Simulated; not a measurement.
# SrHF (model structure): convergence and level of theory in optics

Aim: to see which settings the spectrum of SrHF (model structure) depends on, and what each costs. The cell was made here by substitution or stacking, whether or not such a phase is known. It was built so: All Ca replaced by Sr and Cl replaced by F in the P4/nmm structure of CaHCl.

Program: an electronic-structure code. Level of theory: DFT, PBE, plane-wave PAW, default files, scalar-relativistic, independent-particle optical response without local fields. Results are calculated unless marked as measured.

This is a report of a sequence of runs, with most program output left out.

**1. Starting point**

The structure is tetragonal, space group P4/nmm (No. 129). Conventional cell: a = 3.559 Å, b = 3.559 Å, c = 6.341 Å, α = 90.00°, β = 90.00°, γ = 90.00°. Nearest to Sr lie 4 H at 2.01 Å and 5 F at 2.71 to 2.86 Å. F has 4 H at 2.63 Å and 5 Sr at 2.71 to 2.86 Å nearest. H has 4 Sr at 2.01 Å nearest. All Ca replaced by Sr and Cl replaced by F in the P4/nmm structure of CaHCl. Farther neighbours and most contacts between anions are not listed.

**2. Relaxation**

The structure was built or cut out here, so it is relaxed before any spectrum is computed.

This step: DFT, PBE, plane-wave PAW, default files, scalar-relativistic, relaxation.

input.yaml

```yaml
crystal:
  lattice:
    - [3.55937087, 0.0, 0.0]
    - [0.0, 3.55937087, 0.0]
    - [0.0, 0.0, 6.34142913]
  atoms:
    - { symbol: Sr, position: [0.5, 0.0, 0.854] }
    - { symbol: Sr, position: [0.0, 0.5, 0.146] }
    - { symbol: F, position: [0.5, 0.0, 0.305] }
    - { symbol: F, position: [0.0, 0.5, 0.695] }
    - { symbol: H, position: [0.5, 0.5, 0.0] }
    - { symbol: H, position: [0.0, 0.0, 0.0] }
kpoints:
  mp_grid: { grid: [6, 6, 4] }
scf:
  occupations: { method: fermi_dirac, width: 0.05 }
hamiltonian:
  xc: pbe
  pseudopotentials: { kind: paw }
output:
  forces: true
  stress: true
relax:
  f_tol: 0.02
  max_steps: 50
  cell: {}
```

Launch:

```console
dft run input.yaml --threads 2 --pin off --max-ram 5120MiB --backend cpu --events-out ev --progress --plain --runs-dir out
```

Run time: 23 s. Hardware: 2 threads of Arm Neoverse V1, shared host; peak memory 0.36 GiB.

The steps of the relaxation:

```tsv
step	energy less that of the first step (eV)	largest force component (eV/Å)	pressure (GPa)	volume (Å³)
1	0.0000	6.0667	21.80	80.34
2	-2.3305	3.2250	9.81	84.92
3	-3.3233	1.1321	3.40	86.73
4	-3.7495	0.5181	1.14	85.58
5	-3.8429	0.4545	1.69	85.43
6	-3.8420	0.3750	-1.55	89.94
7	-3.8722	0.0320	-0.05	87.33
8	-3.8726	0.0090	-0.04	87.38
9	-3.8727	0.0064	0.02	87.32
10*	-3.8986	0.0062	0.52	87.32
11	-3.8987	0.0086	0.05	88.18
12*	-3.9006	0.0085	0.06	88.18
13	-3.9004	0.0020	0.00	88.31
14*	-3.9007	0.0020	0.00	88.31
```

Relaxation steps marked * repeat the geometry before them on a plane-wave basis chosen anew for their cell, so energy and pressure can jump there.

The run keeps the 16 symmetry operations that it works with, so distortions that break them were not tested.

```tsv
conventional cell, symmetrised	before	after	change
a (Å)	3.559	3.725	+4.6 %
b (Å)	3.559	3.725	+4.6 %
c (Å)	6.341	6.366	+0.4 %
volume (Å³/atom)	13.39	14.72	+9.9 %
```

The atoms that moved most (Å, as changes of fractional coordinates times the final cell):

```tsv
atom	dx	dy	dz	length
Sr2	0.000	0.000	0.590	0.590
Sr1	0.000	0.000	-0.590	0.590
F3	0.000	0.000	0.390	0.390
F4	0.000	0.000	-0.390	0.390
```

The relaxed structure:

```cif
data_structure
_symmetry_space_group_name_H-M 'P 1'
_symmetry_Int_Tables_number 1
_cell_length_a 3.7246
_cell_length_b 3.7246
_cell_length_c 6.3659
_cell_angle_alpha 90.000
_cell_angle_beta 90.000
_cell_angle_gamma 90.000
_cell_volume 88.31
loop_
_atom_site_label
_atom_site_type_symbol
_atom_site_fract_x
_atom_site_fract_y
_atom_site_fract_z
_atom_site_occupancy
Sr1 Sr 0.50000 0.00000 0.76134 1
Sr2 Sr 0.00000 0.50000 0.23866 1
F3 F 0.50000 0.00000 0.36622 1
F4 F 0.00000 0.50000 0.63378 1
H5 H 0.50000 0.50000 0.00000 1
H6 H 0.00000 0.00000 0.00000 1
```

The relaxation ends with a largest force component of 0.0020 eV/Å and a pressure of 0.00 GPa.

**3. Spectrum**

The spectrum is a sum over vertical transitions between filled and empty bands at the fixed density, so many empty bands are needed.

This step: DFT, PBE, plane-wave PAW, default files, scalar-relativistic, independent-particle optical response without local fields.

input.yaml

```yaml
crystal:
  lattice:
    - [3.7246489044, 0.0, 0.0]
    - [0.0, 3.7246489044, 0.0]
    - [0.0, 0.0, 6.3659313743]
  atoms:
    - { symbol: Sr, position: [0.5, 0.0, 0.7613378125] }
    - { symbol: Sr, position: [0.0, 0.5, 0.2386621875] }
    - { symbol: F, position: [0.5, 0.0, 0.3662222913] }
    - { symbol: F, position: [0.0, 0.5, 0.6337777087] }
    - { symbol: H, position: [0.5, 0.5, 0.0] }
    - { symbol: H, position: [0.0, 0.0, 0.0] }
kpoints:
  mp_grid: { grid: [6, 6, 4] }
scf:
  occupations: { method: fixed }
hamiltonian:
  xc: pbe
  pseudopotentials: { kind: paw }
output:
  optics:
    e_range: [0, 25]
    de: 0.05
    sigma: 0.2
    nscf_kmesh: { grid: [8, 8, 4] }
    bands: auto
```

Wall time 40 s (2 threads); peak memory 1 GiB; 79 s of CPU time.

Numbers from this step:

- electronic dielectric constant ε∞, mean over x, y and z (by symmetry where fewer were run): 3.178
- absorption onset, first axis (α over 10⁴ cm⁻¹, or the direct gap if that lies higher): 4.560 eV
- main peak of Im epsilon, first axis: 5.583 eV
- photocurrent from vertical transitions in a film 500 nm thick on a perfect mirror (two passes), AM1.5G, no front reflection, all carriers collected: 0.1132 mA/cm²
- least direct gap on the mesh: 3.159 eV
- bands summed: 89
- spectra valid up to: 42.84 eV
- program's estimate of the k-sum error in Im epsilon: 0.09 %
- electrons in the f-sum: 27.72

The Im ε has structure finer than the step of the table below, so its rows give means over 0.5 eV, whole bins alone (the curve runs from 0 to 25 eV). Peaks (eV: height): E ∥ x or y 5.60: 4.85, 10.00: 3.58, 12.10: 2.26, 20.50: 3.24, 23.80: 3.54; E ∥ z 6.40: 6.12, 7.25: 2.44, 8.80: 3.97, 11.30: 2.45, 21.50: 2.47, 23.55: 3.76.

The Im ε by photon energy; means over each step:

```tsv
photon energy (eV)	E ∥ x or y	E ∥ z
2.5	0	0
3.0	8.4e-4	1.1e-5
3.5	0.0130	0.0633
4.0	0.0281	0.756
4.5	0.0874	1.25
5.0	0.813	1.41
5.5	4.10	1.99
6.0	3.85	3.14
6.5	2.98	4.73
7.0	2.25	1.89
7.5	1.69	1.75
8.0	1.62	1.38
8.5	1.90	2.77
9.0	2.46	3.49
9.5	2.63	2.77
10.0	3.32	2.82
10.5	2.07	2.09
11.0	1.50	1.77
11.5	1.56	1.95
12.0	2.17	1.33
12.5	1.75	1.64
13.0	0.985	1.34
13.5	0.762	0.943
14.0	0.731	0.667
14.5	0.628	0.644
15.0	0.584	0.588
15.5	0.563	0.593
16.0	0.446	0.428
16.5	0.395	0.484
17.0	0.473	0.709
17.5	0.468	0.600
18.0	0.425	0.356
18.5	0.571	0.414
19.0	0.690	0.370
19.5	1.06	0.737
20.0	2.00	1.47
20.5	2.99	2.19
21.0	2.22	1.81
21.5	2.37	2.33
22.0	1.75	1.71
22.5	1.77	1.56
23.0	2.17	2.09
23.5	3.10	3.49
24.0	2.86	3.01
24.5	1.13	2.21
```

**4. Denser mesh, 10×10×6**

The spectrum is a sum over the zone, so the mesh is the first thing to converge.

input.yaml, as its differences from that of step 3:

```diff
@@ -24,3 +24,3 @@
     sigma: 0.2
-    nscf_kmesh: { grid: [8, 8, 4] }
+    nscf_kmesh: { grid: [10, 10, 6] }
     bands: auto
```

Wall time 63 s (2 threads); peak memory 1.4 GiB; 2.1 min of CPU time.

Read-outs, printed or worked out from the files:

- absorption onset, first axis (α over 10⁴ cm⁻¹, or the direct gap if that lies higher): 4.562 eV
- spectra valid up to: 42.71 eV
- program's estimate of the k-sum error in Im epsilon: 0.06 %

The Im ε, E ∥ x or y has structure finer than the step of the table below, so its rows give means over 1 eV, whole bins alone (the curve runs from 0 to 25 eV). Peaks (eV: height): base run 5.6: 4.85, 10.0: 3.58, 12.1: 2.26, 20.5: 3.24, 23.8: 3.54; denser mesh, 10×10×6 5.6: 4.86, 10.0: 3.58, 12.1: 2.26, 20.5: 3.24, 23.8: 3.54.

The runs together, line E ∥ x or y. Table of Im ε, E ∥ x or y by photon energy; means over each step:

```tsv
photon energy (eV)	base run	denser mesh, 10×10×6
2	0	0
3	0.00252	0.00251
4	0.0318	0.0317
5	1.32	1.32
6	3.93	3.93
7	2.23	2.23
8	1.62	1.62
9	2.40	2.40
10	2.94	2.94
11	1.53	1.53
12	2.01	2.01
13	1.06	1.06
14	0.728	0.728
15	0.588	0.588
16	0.460	0.460
17	0.456	0.455
18	0.462	0.462
19	0.721	0.721
20	2.07	2.07
21	2.44	2.44
22	1.87	1.87
23	2.29	2.29
24	2.59	2.59
```

ε∞ stays at 3.18, the least direct gap stays at 3.16 eV, the onset stays at 4.56 eV and the main peak stays at 5.58 eV, at 1.6 times the base run's time.

**5. Line shape, Methfessel-Paxton**

Only the lines' width or shape changes, not the transitions.

input.yaml, as its differences from that of step 4:

```diff
@@ -23,4 +23,5 @@
     de: 0.05
-    sigma: 0.2
-    nscf_kmesh: { grid: [10, 10, 6] }
+    sigma: 0.05
+    scheme: methfessel_paxton
+    nscf_kmesh: { grid: [8, 8, 4] }
     bands: auto
```

The job ended after 75 s (2 threads; peak memory 1.1 GiB; 2.5 min of CPU time).

This step gave:

| Item | Value |
| --- | --- |
| electronic dielectric constant ε∞, mean over x, y and z (by symmetry where fewer were run) | 3.177 |
| absorption onset, first axis (α over 10⁴ cm⁻¹, or the direct gap if that lies higher) | 4.602 eV |
| main peak of Im epsilon, first axis | 5.554 eV |
| photocurrent from vertical transitions in a film 500 nm thick on a perfect mirror (two passes), AM1.5G, no front reflection, all carriers collected | 0.1098 mA/cm² |
| spectra valid up to | 43.15 eV |

The Im ε, E ∥ x or y has structure finer than the step of the table below, so its rows give means over 0.5 eV, whole bins alone (the curve runs from 0 to 25 eV). Peaks (eV: height): base run 5.60: 4.85, 10.00: 3.58, 12.10: 2.26, 20.50: 3.24, 23.80: 3.54; line shape, Methfessel-Paxton 5.55: 6.60, 6.15: 4.41, 9.95: 4.56, 12.15: 2.57, 20.45: 3.86, 23.85: 3.88.

The runs together, line E ∥ x or y. The Im ε, E ∥ x or y by photon energy; means over each step:

```tsv
photon energy (eV)	base run	line shape, Methfessel-Paxton
2.5	0	0
3.0	8.4e-4	2.1e-4
3.5	0.0130	0.0131
4.0	0.0281	0.0272
4.5	0.0874	0.0758
5.0	0.813	0.615
5.5	4.10	4.48
6.0	3.85	3.76
6.5	2.98	2.91
7.0	2.25	2.26
7.5	1.69	1.68
8.0	1.62	1.63
8.5	1.90	1.87
9.0	2.46	2.49
9.5	2.63	2.58
10.0	3.32	3.46
10.5	2.07	2.01
11.0	1.50	1.51
11.5	1.56	1.52
12.0	2.17	2.23
12.5	1.75	1.73
13.0	0.985	0.969
13.5	0.762	0.755
14.0	0.731	0.727
14.5	0.628	0.628
15.0	0.584	0.584
15.5	0.563	0.570
16.0	0.446	0.439
16.5	0.395	0.387
17.0	0.473	0.479
17.5	0.468	0.473
18.0	0.425	0.411
18.5	0.571	0.578
19.0	0.690	0.681
19.5	1.06	1.05
20.0	2.00	1.95
20.5	2.99	3.14
21.0	2.22	2.12
21.5	2.37	2.43
22.0	1.75	1.70
22.5	1.77	1.79
23.0	2.17	2.13
23.5	3.10	3.10
24.0	2.86	2.98
24.5	1.13	1.07
```

ε∞ stays at 3.18, the least direct gap stays at 3.16 eV, the onset goes from 4.56 to 4.60 eV and the main peak goes from 5.58 to 5.55 eV, at 1.9 times the base run's time.

**6. Functional PBEsol**

Another local or semilocal functional on the same cell shows how much of the result is the choice of functional.

This step: DFT, PBEsol, plane-wave PAW, default files, scalar-relativistic, independent-particle optical response without local fields.

input.yaml, as its differences from that of step 5:

```diff
@@ -17,3 +17,3 @@
 hamiltonian:
-  xc: pbe
+  xc: pbesol
   pseudopotentials: { kind: paw }
@@ -23,4 +23,3 @@
     de: 0.05
-    sigma: 0.05
-    scheme: methfessel_paxton
+    sigma: 0.2
     nscf_kmesh: { grid: [8, 8, 4] }
```

Run time: 40 s. Hardware: 2 threads; peak memory 1 GiB; 79 s of CPU time.

Read-outs, printed or worked out from the files:

* electronic dielectric constant ε∞, mean over x, y and z (by symmetry where fewer were run): 3.282
* absorption onset, first axis (α over 10⁴ cm⁻¹, or the direct gap if that lies higher): 4.377 eV
* main peak of Im epsilon, first axis: 5.413 eV
* photocurrent from vertical transitions in a film 500 nm thick on a perfect mirror (two passes), AM1.5G, no front reflection, all carriers collected: 0.2442 mA/cm²
* least direct gap on the mesh: 2.926 eV
* spectra valid up to: 42.65 eV
* program's estimate of the k-sum error in Im epsilon: 0.09 %

The Im ε, E ∥ x or y has structure finer than the step of the table below, so its rows give means over 0.5 eV, whole bins alone (the curve runs from 0 to 25 eV). Peaks (eV: height): base run 5.60: 4.85, 10.00: 3.58, 12.10: 2.26, 20.50: 3.24, 23.80: 3.54; functional PBEsol 5.40: 5.07, 9.90: 3.71, 12.10: 2.32, 20.30: 3.17, 23.70: 3.44.

The runs together, line E ∥ x or y. Im ε, E ∥ x or y against photon energy; means over each step:

```tsv
photon energy (eV)	base run	functional PBEsol
2.5	0	2.9e-5
3.0	8.4e-4	0.00519
3.5	0.0130	0.0230
4.0	0.0281	0.0404
4.5	0.0874	0.182
5.0	0.813	1.97
5.5	4.10	4.51
6.0	3.85	3.85
6.5	2.98	2.74
7.0	2.25	2.18
7.5	1.69	1.62
8.0	1.62	1.69
8.5	1.90	2.16
9.0	2.46	2.48
9.5	2.63	2.84
10.0	3.32	3.34
10.5	2.07	1.87
11.0	1.50	1.43
11.5	1.56	1.68
12.0	2.17	2.23
12.5	1.75	1.65
13.0	0.985	0.938
13.5	0.762	0.801
14.0	0.731	0.698
14.5	0.628	0.620
15.0	0.584	0.589
15.5	0.563	0.565
16.0	0.446	0.433
16.5	0.395	0.422
17.0	0.473	0.494
17.5	0.468	0.465
18.0	0.425	0.458
18.5	0.571	0.634
19.0	0.690	0.809
19.5	1.06	1.37
20.0	2.00	2.52
20.5	2.99	2.68
21.0	2.22	2.19
21.5	2.37	2.20
22.0	1.75	1.58
22.5	1.77	1.83
23.0	2.17	2.35
23.5	3.10	3.15
24.0	2.86	2.38
24.5	1.13	0.921
```

ε∞ goes from 3.18 to 3.28, the least direct gap goes from 3.16 to 2.93 eV, the onset goes from 4.56 to 4.38 eV and the main peak goes from 5.58 to 5.41 eV, at about the same cost.

**7. Strain, x -1.0 %, y -1.0 %**

Deforming the cell changes overlaps and with them gaps and oscillator strengths.

This step: DFT, PBE, plane-wave PAW, default files, scalar-relativistic, independent-particle optical response without local fields.

input.yaml, as its differences from that of step 6:

```diff
@@ -2,4 +2,4 @@
   lattice:
-    - [3.7246489044, 0.0, 0.0]
-    - [0.0, 3.7246489044, 0.0]
+    - [3.6874024154, 0.0, 0.0]
+    - [0.0, 3.6874024154, 0.0]
     - [0.0, 0.0, 6.3659313743]
@@ -17,3 +17,3 @@
 hamiltonian:
-  xc: pbesol
+  xc: pbe
   pseudopotentials: { kind: paw }
```

Elapsed: 40 s, on 2 threads; peak memory 0.99 GiB.

Read-outs, printed or worked out from the files:

| Item | Value |
| --- | --- |
| electronic dielectric constant ε∞, mean over x, y and z (by symmetry where fewer were run) | 3.206 |
| absorption onset, first axis (α over 10⁴ cm⁻¹, or the direct gap if that lies higher) | 4.546 eV |
| main peak of Im epsilon, first axis | 5.586 eV |
| least direct gap on the mesh | 3.213 eV |
| spectra valid up to | 43.32 eV |
| electrons in the f-sum | 27.81 |

The atoms keep their fractional positions in the strained cell; they aren't relaxed.

The Im ε, E ∥ x or y has structure finer than the step of the table below, so its rows give means over 1 eV, whole bins alone (the curve runs from 0 to 25 eV). Peaks (eV: height): base run 5.6: 4.85, 10.0: 3.58, 12.1: 2.26, 20.5: 3.24, 23.8: 3.54; strain, x -1.0 %, y -1.0 % 5.6: 4.89, 10.1: 3.64, 12.3: 2.34, 20.4: 3.31, 23.9: 3.54.

The runs together, line E ∥ x or y. Im ε, E ∥ x or y against photon energy; means over each step:

```tsv
photon energy (eV)	base run	strain, x -1.0 %, y -1.0 %
2	0	0
3	0.00252	0.00185
4	0.0318	0.0316
5	1.32	1.29
6	3.93	3.90
7	2.23	2.26
8	1.62	1.62
9	2.40	2.35
10	2.94	3.06
11	1.53	1.62
12	2.01	1.99
13	1.06	1.29
14	0.728	0.730
15	0.588	0.600
16	0.460	0.509
17	0.456	0.451
18	0.462	0.450
19	0.721	0.797
20	2.07	2.15
21	2.44	2.44
22	1.87	1.89
23	2.29	2.24
24	2.59	2.72
```

ε∞ goes from 3.18 to 3.21, the least direct gap goes from 3.16 to 3.21 eV, the onset goes from 4.56 to 4.55 eV and the main peak hardly moves (5.583 to 5.586 eV), at about the same cost.

**8. Cost and result**

Times are for 2 threads of Arm Neoverse V1, shared host. The runs compared:

```tsv
no.	run	electronic dielectric constant ε∞, mean over x, y and z (by symmetry where fewer were run)	least direct gap on the mesh (eV)	absorption onset, first axis (α over 10⁴ cm⁻¹, or the direct gap if that lies higher) (eV)	main peak of Im epsilon, first axis (eV)	time	memory (GiB)
1	spectrum	3.178	3.159	4.560	5.583	40 s	1.0
2	denser mesh, 10×10×6	3.178	3.159	4.562	5.583	63 s	1.4
3	line shape, Methfessel-Paxton	3.177	3.159	4.602	5.554	75 s	1.1
4	functional PBEsol	3.282	2.926	4.377	5.413	40 s	1.0
5	strain, x -1.0 %, y -1.0 %	3.206	3.213	4.546	5.586	40 s	0.99
```

**9. What came out**

```yaml
electronic_dielectric_constant_eps_infinity_mean_over_x_y_and_z_by_symmetry_where_fewer_were_run_independent_particles: 3.18
absorption_onset_first_axis_alpha_over_1e4_cm_minus1_or_the_direct_gap_if_that_lies_higher: 4.56 eV
main_peak_of_im_epsilon_first_axis: 5.58 eV
photocurrent_from_vertical_transitions_in_a_film_500_nm_thick_on_a_perfect_mirror_two_passes_am1p5g_no_front_reflection_all_carriers_collected: 0.113 mA/cm²
```

**Reading.** ε∞ moves most in “functional PBEsol” (+3 %). It changes by under 1 % in “strain, x -1.0 %, y -1.0 %”, “line shape, Methfessel-Paxton” and “denser mesh, 10×10×6”. The absorption coefficient passes 10⁴ cm⁻¹ only at 4.56 eV, 1.40 eV above the least direct gap: the lowest transitions are weak or forbidden for this polarisation, or few states take part. Across the runs of step 8 the electronic dielectric constant ε∞, mean over x, y and z (by symmetry where fewer were run) runs from 3.18 (line shape, Methfessel-Paxton) to 3.28 (functional PBEsol), while the wall time spans a factor of 1.9. Excitons and phonon-assisted transitions are missing, and so are local fields; PBE gaps are as a rule too small, which pulls the onset down and ε∞ up. In the base run ε includes the program's bounded estimate of what the bands above those summed add.

[Logs are printed without paths, hosts, clocks, repeated set-up lines and the standing remarks that a program may print on its own settings, such as how far it seeks lower states.]

[Hosts, paths, dates, database ids (printed as entryN), source tags and the programs' standing remarks are cut or masked in the printed files.]
